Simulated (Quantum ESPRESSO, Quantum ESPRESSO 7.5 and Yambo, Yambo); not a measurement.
# Excitons of SnTe (Fm-3m) on ever denser meshes

Aim: follow the lowest exciton of SnTe (Fm-3m) as the mesh is refined.

Calculated with Quantum ESPRESSO 7.5 and Yambo 5.3.0; PBE and many-body steps on it, plane waves.

The database entry behind the starting cell differs from later determinations by our own check (about 0.3 % short), so it need not match the best structure at ambient conditions.

## 1. Starting point

The structure is cubic, space group Fm-3m (No. 225). The conventional cell has a = 6.302 Å, b = 6.302 Å, c = 6.302 Å, α = 90.00°, β = 90.00°, γ = 90.00°. Nearest to Sn lie 6 Te at 3.15 Å. Te has 6 Sn at 3.15 Å nearest. Farther neighbours and most contacts between anions are not listed.

The cell and positions come from the Crystallography Open Database and are kept as given unless a step says otherwise. Spin-orbit coupling is left out unless a step names it.

## 2. Empty states on the mesh, 4×4×4 mesh, 165 bands

This step: Quantum ESPRESSO 7.5; DFT, PBE, plane waves, norm-conserving pseudopotentials.

The sums over transitions need many empty states on a uniform mesh; this step solves for them.

File pw.in:

```
&control
  calculation = 'nscf'
  prefix = 'x'
  outdir = 'o'
  pseudo_dir = 'pseudo'
/
&system
  ibrav = 0
  nat = 2
  ntyp = 2
  ecutwfc = 88.0
  nbnd = 165
  force_symmorphic = .true.
/
&electrons
  conv_thr = 1e-9
  electron_maxstep = 80
  diago_full_acc = .true.
  diago_thr_init = 5e-6
/
ATOMIC_SPECIES
  Sn 118.71 Sn.upf
  Te 127.6 Te.upf
CELL_PARAMETERS angstrom
  -0.0000000000 3.1508500000 3.1508500000
  3.1508500000 -0.0000000000 3.1508500000
  3.1508500000 3.1508500000 -0.0000000000
ATOMIC_POSITIONS crystal
  Sn 0.0000000000 0.0000000000 0.0000000000
  Te 0.5000000000 0.5000000000 0.5000000000
K_POINTS automatic
  4 4 4 0 0 0
```

Command:

```sh
> OMP_NUM_THREADS=1 mpirun -n 4 pw.x -nk 4 -in pw.in > pw.out
```

Output:

```text
Program PWSCF v.7.5 starts

     This program is part of the open-source Quantum ESPRESSO suite
     for quantum simulation of materials; please cite
         "P. Giannozzi et al., J. Phys.:Condens. Matter 21 395502 (2009);
         "P. Giannozzi et al., J. Phys.:Condens. Matter 29 465901 (2017);
         "P. Giannozzi et al., J. Chem. Phys. 152 154105 (2020);
     in publications or presentations arising from this work. More details at

     Atomic positions and unit cell read from directory:
     o/x.save/

     Message from routine setup:
[...]
52.3590  52.6671  54.3267  54.3267  54.7919  54.9574  54.9574  55.9153
     [... 9 further rows ...]
    95.1486  95.3919  95.4599  95.4599  95.5673  97.1703  97.1703  98.2508
    98.2508  98.8218  98.8218  99.1750  99.7797

          k = 0.3536 0.0000 0.0000 (  5862 PWs)   bands (ev):

     [... further k-points ...]

     highest occupied, lowest unoccupied level (ev):    11.4833   11.5768

     XML data file, pseudopotentials, collected wavefunctions

=------------------------------------------------------------------------------=
   JOB DONE.
=------------------------------------------------------------------------------=
```

The job ended after 20 s (4 MPI ranks of Arm Neoverse V2, shared host; peak memory 0.56 GiB; 80 s of CPU time).

This step gave:

```yaml
gap: 0.09347 eV
k_of_the_valence_top: 0, 0, -0.5
k_of_the_conduction_bottom: 0, 0, -0.5
least_direct_gap: 0.09347 eV
k_points_computed: 8
lowest_point_of_the_top_converged_band_above_the_valence_top: 87.2784 eV
```

On this mesh the gap is 0.093 eV.

The density comes from a self-consistent run that is not shown.

## 3. Conversion and set-up

This step: Yambo 5.3.0; conversion and set-up on PBE, plane waves, norm-conserving pseudopotentials.

The states are converted to the many-body program's format and the q mesh is built.

Command:

```sh
> (cd o/x.save; p2y > p2y.log; mv SAVE ../..); yambo > setup.log
```

Output:

```text
 Yambo, version 5.3.0

 [02] CORE Variables Setup
 =========================

  [02.01] Unit cells
  ==================

  Cell kind             :  FCC
  Atoms in the cell     :  Sn  Te
  number of Sn atoms    :  1
  number of Te atoms    :  1

  List of atomic masses
  Mass of Sn    :  118.7100
  Mass of Te    :  127.6000

  List of atomic coordinates    : [cc]
  Sn1       :  0.000000  0.000000  0.000000  order 1
  Te1       :  5.954244  5.954244  5.954244  order 2

  Alat factors          :  5.954244  5.954244  5.954244 [a.u.]
  Direct lattice volume :  422.1918 [a.u.]
[...]
==========================================

 IBZ Q-points                                      :   8
 BZ  Q-points                                      :   64

 K/Q-points units:
 rlu = crystal or reduced units; cc = cartesian coordinates; iku = interal k-units

 Q [1]          [rlu]:  0.000000  0.000000  0.000000
 Q [2]          [rlu]:  0.78548E-18  0.78548E-18  0.25000
 Q [3]          [rlu]: -0.15710E-17 -0.15710E-17 -0.50000
[...]
Q [7]          [rlu]: -0.49919E-17 -0.50000     -0.50000
 Q [8]          [rlu]:  0.250000 -0.500000 -0.250000

  [03.01] X indexes
  =================

   [03.01.01] Sigma indexes
   ========================

 [06] Game Over & Game summary
```

## 4. Screening and self-energy, 4×4×4 mesh, 165 bands, screening to 163.3 eV

Now the one-shot GW correction: screening in the RPA, then the self-energy of the levels asked for.

This step: G0W0 on PBE, plane waves, norm-conserving pseudopotentials.

File gw1.in:

```
HF_and_locXC
gw0
dyson
ppa
em1d
rim_cut
RandQpts= 1000000
RandGvec= 1 RL
EXXRLvcs= 88 Ry
VXCRLvcs= 352 Ry
Chimod= "HARTREE"
% BndsRnXp
 1 | 165 |
%
NGsBlkXp= 12 Ry
% LongDrXp
 1 | 1 | 1 |
%
% GbndRnge
 1 | 165 |
%
DysSolver= "n"
ExtendOut
PPAPntXp= 27.21138 eV
% QPkrange
 3 | 3 | 22 | 25 |
 1 | 1 | 22 | 25 |
%
```

Command:

```sh
> OMP_NUM_THREADS=1 mpirun -n 4 yambo -F gw1.in -J gw1 -C gw1 > gw1.log
```

Output:

```text
 Yambo, version 5.3.0

 [02] CORE Variables Setup
 =========================

  [... cell, symmetries and grids as in the set-up ...]

  [02.05] Energies & Occupations
  ==============================

  [X] === General ===
  [X] Electronic Temperature                        :  0.000000  0.000000 [eV K]
  [X] Bosonic    Temperature                        :  0.000000  0.000000 [eV K]
  [X] Finite Temperature mode                       : no
  [X] El. density                                   :  0.73527E+24 [cm-3]
[...]
QP @ state[ 1 ] b range                          :  22  25
   QP @ state[ 2 ] K range                          :  3  3
   QP @ state[ 2 ] b range                          :  22  25
   GF energies kind                                 : Perdew, Burke & Ernzerhof(X)+Perdew, Burke & Ernzerhof(C)
   GF WF`s kind                                     : Perdew, Burke & Ernzerhof(X)+Perdew, Burke & Ernzerhof(C)
   Xs energies kind                                 : Perdew, Burke & Ernzerhof(X)+Perdew, Burke & Ernzerhof(C)
   Xs WF`s kind                                     : Perdew, Burke & Ernzerhof(X)+Perdew, Burke & Ernzerhof(C)

 [11] Game Over & Game summary
```

This step gave:

- G0W0 gap on the points computed: 0.1565 eV
- starting gap on the mesh: 0.09347 eV
- k of the valence top: 0, 0, -0.5
- k of the conduction bottom: 0, 0, -0.5
- least direct G0W0 gap on the computed points: 0.1565 eV

The gap on the mesh goes from 0.09 eV to 0.16 eV, a correction of +0.06 eV.

The gap opens by 0.063 eV; the next steps shift the empty bands rigidly by 0.063 eV.

## 5. Empty states on the mesh, 4×4×4 mesh, 37 bands

This step: Quantum ESPRESSO 7.5; DFT, PBE, plane waves, norm-conserving pseudopotentials.

pw.in, as its differences from that of step 2:

```diff
@@ -11,3 +11,3 @@
   ecutwfc = 88.0
-  nbnd = 165
+  nbnd = 37
   force_symmorphic = .true.
```

Command:

```sh
> OMP_NUM_THREADS=1 mpirun -n 4 pw.x -nk 4 -in pw.in > pw.out
```

Output:

```text
[banner, memory and clock lines left out]
Program PWSCF v.7.5 starts

     Atomic positions and unit cell read from directory:
     o/x.save/

     Message from routine setup:
     using ibrav=0 with symmetry is DISCOURAGED, use correct ibrav instead

     G-vector sticks info

     bravais-lattice index     =            0
     lattice parameter (alat)  =       8.4206  a.u.
     unit-cell volume          =     422.1918 (a.u.)^3
     number of atoms/cell      =            2
     number of atomic types    =            2
     number of electrons       =        46.00
[...]
22.0515  25.5463  25.5463  26.4599  30.5255

          k =-0.3536-0.3536 0.3536 (  5900 PWs)   bands (ev):

  -148.3226-118.5147 -98.3463 -98.3463 -98.3463 -74.2890 -74.2890 -74.2890
[...]
-10.4469 -10.4469  -0.0579   3.1336   9.6620   9.6620  11.4833  11.5768
    11.8405  11.8405  19.2434  20.3124  20.4758  20.4759  20.9812  20.9812
    26.5029  26.5029  26.7412  26.7413  27.5714

          k = 0.3536 0.0000 0.0000 (  5862 PWs)   bands (ev):

     [... further k-points ...]

     highest occupied, lowest unoccupied level (ev):    11.4833   11.5768

     XML data file, pseudopotentials, collected wavefunctions
```

It took 3.4 s on 4 MPI ranks; peak memory 0.27 GiB; 13 s of CPU time.

This step gave:

```
gap                                                           : 0.09347 eV
k of the valence top                                          : 0, 0, -0.5
k of the conduction bottom                                    : 0, 0, -0.5
least direct gap                                              : 0.09347 eV
k points computed                                             : 8
lowest point of the top converged band, above the valence top : 14.42 eV
```

On this mesh the gap is 0.093 eV.

## 6. Conversion and set-up

This step: Yambo 5.3.0; conversion and set-up on PBE, plane waves, norm-conserving pseudopotentials.

Command:

```sh
> (cd o/x.save; p2y > p2y.log; mv SAVE ../..); yambo > setup.log
```

Output:

```text
 Yambo, version 5.3.0

 [02] CORE Variables Setup
 =========================

  [02.01] Unit cells
  ==================

  Cell kind             :  FCC
  Atoms in the cell     :  Sn  Te
  number of Sn atoms    :  1
  number of Te atoms    :  1

  List of atomic masses
  Mass of Sn    :  118.7100
  Mass of Te    :  127.6000

  List of atomic coordinates    : [cc]
  Sn1       :  0.000000  0.000000  0.000000  order 1
  Te1       :  5.954244  5.954244  5.954244  order 2

  Alat factors          :  5.954244  5.954244  5.954244 [a.u.]
  Direct lattice volume :  422.1918 [a.u.]
[...]
==========================================

 IBZ Q-points                                      :   8
 BZ  Q-points                                      :   64

 K/Q-points units:
 rlu = crystal or reduced units; cc = cartesian coordinates; iku = interal k-units

 Q [1]          [rlu]:  0.000000  0.000000  0.000000
 Q [2]          [rlu]:  0.78548E-18  0.78548E-18  0.25000
 Q [3]          [rlu]: -0.15710E-17 -0.15710E-17 -0.50000
[...]
Q [7]          [rlu]: -0.49919E-17 -0.50000     -0.50000
 Q [8]          [rlu]:  0.250000 -0.500000 -0.250000

  [03.01] X indexes
  =================

   [03.01.01] Sigma indexes
   ========================

 [06] Game Over & Game summary
```

Hardware: 1 MPI rank.

[end of part 1 of 4]

[Paths, hosts, dates, memory and timing lines, banners, echoed tables and standing remarks are left out of the program output.]

[Logs are printed without paths, hosts, clocks, repeated set-up lines and the standing remarks that a program may print on its own settings, such as how far it seeks lower states.]

[Runs of the session that timed out or met a known fault of the program may be left out.]

[Hosts, paths, dates, database ids (printed as entryN), source tags and the programs' standing remarks are cut or masked in the printed files.]
